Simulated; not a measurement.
## BeS (F-43m): heat capacity C_V against temperature, fitted and tested on a withheld row

The database entry behind the starting cell differs from later determinations by our own check (0.1 to 0.3 % short, probably kX units), so it need not match the best structure at ambient conditions.

System: BeS (F-43m), 1 Be and 1 S in the cell. Cell as run: a = 3.391, b = 3.391, c = 3.391 Å, angles 60.0, 60.0, 60.0°, 2 atoms. From the study “Lattice dynamics of BeS (F-43m)”.

Method: DFT LDA, scalar-relativistic, plane waves, PAW; PAW set soft_1. Settings shared by all rows: cutoff 420 eV, 8×8×8 k-mesh, 4×4×4 q-mesh, fixed occupations, PAW set soft 1. The program's warnings: phonon interpolation lacks quadrupole term. Without the field, the optical modes at Γ form one degenerate level at 593 cm⁻¹. With the macroscopic field of the longitudinal modes the top of the zone-centre spectrum lies at 680 cm⁻¹, against 593 cm⁻¹ without it. These are harmonic frequencies at zero temperature: anharmonic shifts, linewidths and thermal expansion are left out.

Harmonic thermodynamic functions per atom, from the density of states. Interpolated from a 4×4×4 q mesh.

The table, with one value held back:

```csv
temperature (K),heat capacity C_V (J/mol-atom/K)
0,0.00
50,1.16
100,5.37
200,12.98
300,17.75
400,20.35
500,21.81
600,22.69
700,23.25
800,?
900,23.89
1000,24.08
```

Q: Fit the rows given and predict the heat capacity C_V at temperature = 800 K.

**Law.** At high temperature the harmonic heat capacity approaches 3R as C_V = 3R (1 − Θ²/20T²), a straight line in 1/T², with Θ the second-moment Debye temperature. Only rows above 0.85 × 3R are used. In symbols, C_V = c0 + c1 (10⁴/T²), with heat capacity C_V in J/mol-atom/K.

**Fit.** Least squares on 5 rows: the means are 0.0221064 for 10⁴/T² and 23.144 for the value; the sums about the means are Sxx = 5.9706e-4 and Sxy = -0.0452378. So c1 = Sxy/Sxx = -75.7673 and c0 = 23.144 − c1 × 0.0221064 = 24.8189.

```csv
temperature (K),10⁴/T²,computed,fit,computed − fit
500,0.04,21.81,21.788,0.022
600,0.027778,22.69,22.714,-0.024
700,0.020408,23.25,23.273,-0.023
900,0.012346,23.89,23.883,0.007
1000,0.01,24.08,24.061,0.019
```

The intercept, 24.82, stands against 3R = 24.94 J/(mol K). From the slope, Θ = √(−20 × 10⁴ c1 / c0) = 781 K. The 1/T⁴ term that the line leaves out flattens the slope, so this Θ is somewhat low.

**Prediction.** At temperature = 800 K, 10⁴/T² = 0.015625, so the law predicts 23.635 J/mol-atom/K. The computed value is 23.63 J/mol-atom/K, within one unit of its last digit of the prediction. The row lies between fitted rows, so this is an interpolation. The miss is of the size of the rounding of the printed values.

Run time: 19 s on 4 threads of Arm Neoverse V1, shared host (DFPT phonons, LDA, BeS, 2 atoms, k-mesh 8×8×8, cutoff 420 eV, q-mesh 4×4×4).

[Logs are printed without paths, hosts, clocks, repeated set-up lines and the standing remarks that a program may print on its own settings, such as how far it seeks lower states.]

[Hosts, paths, dates, database ids (printed as entryN), source tags and the programs' standing remarks are cut or masked in the printed files.]
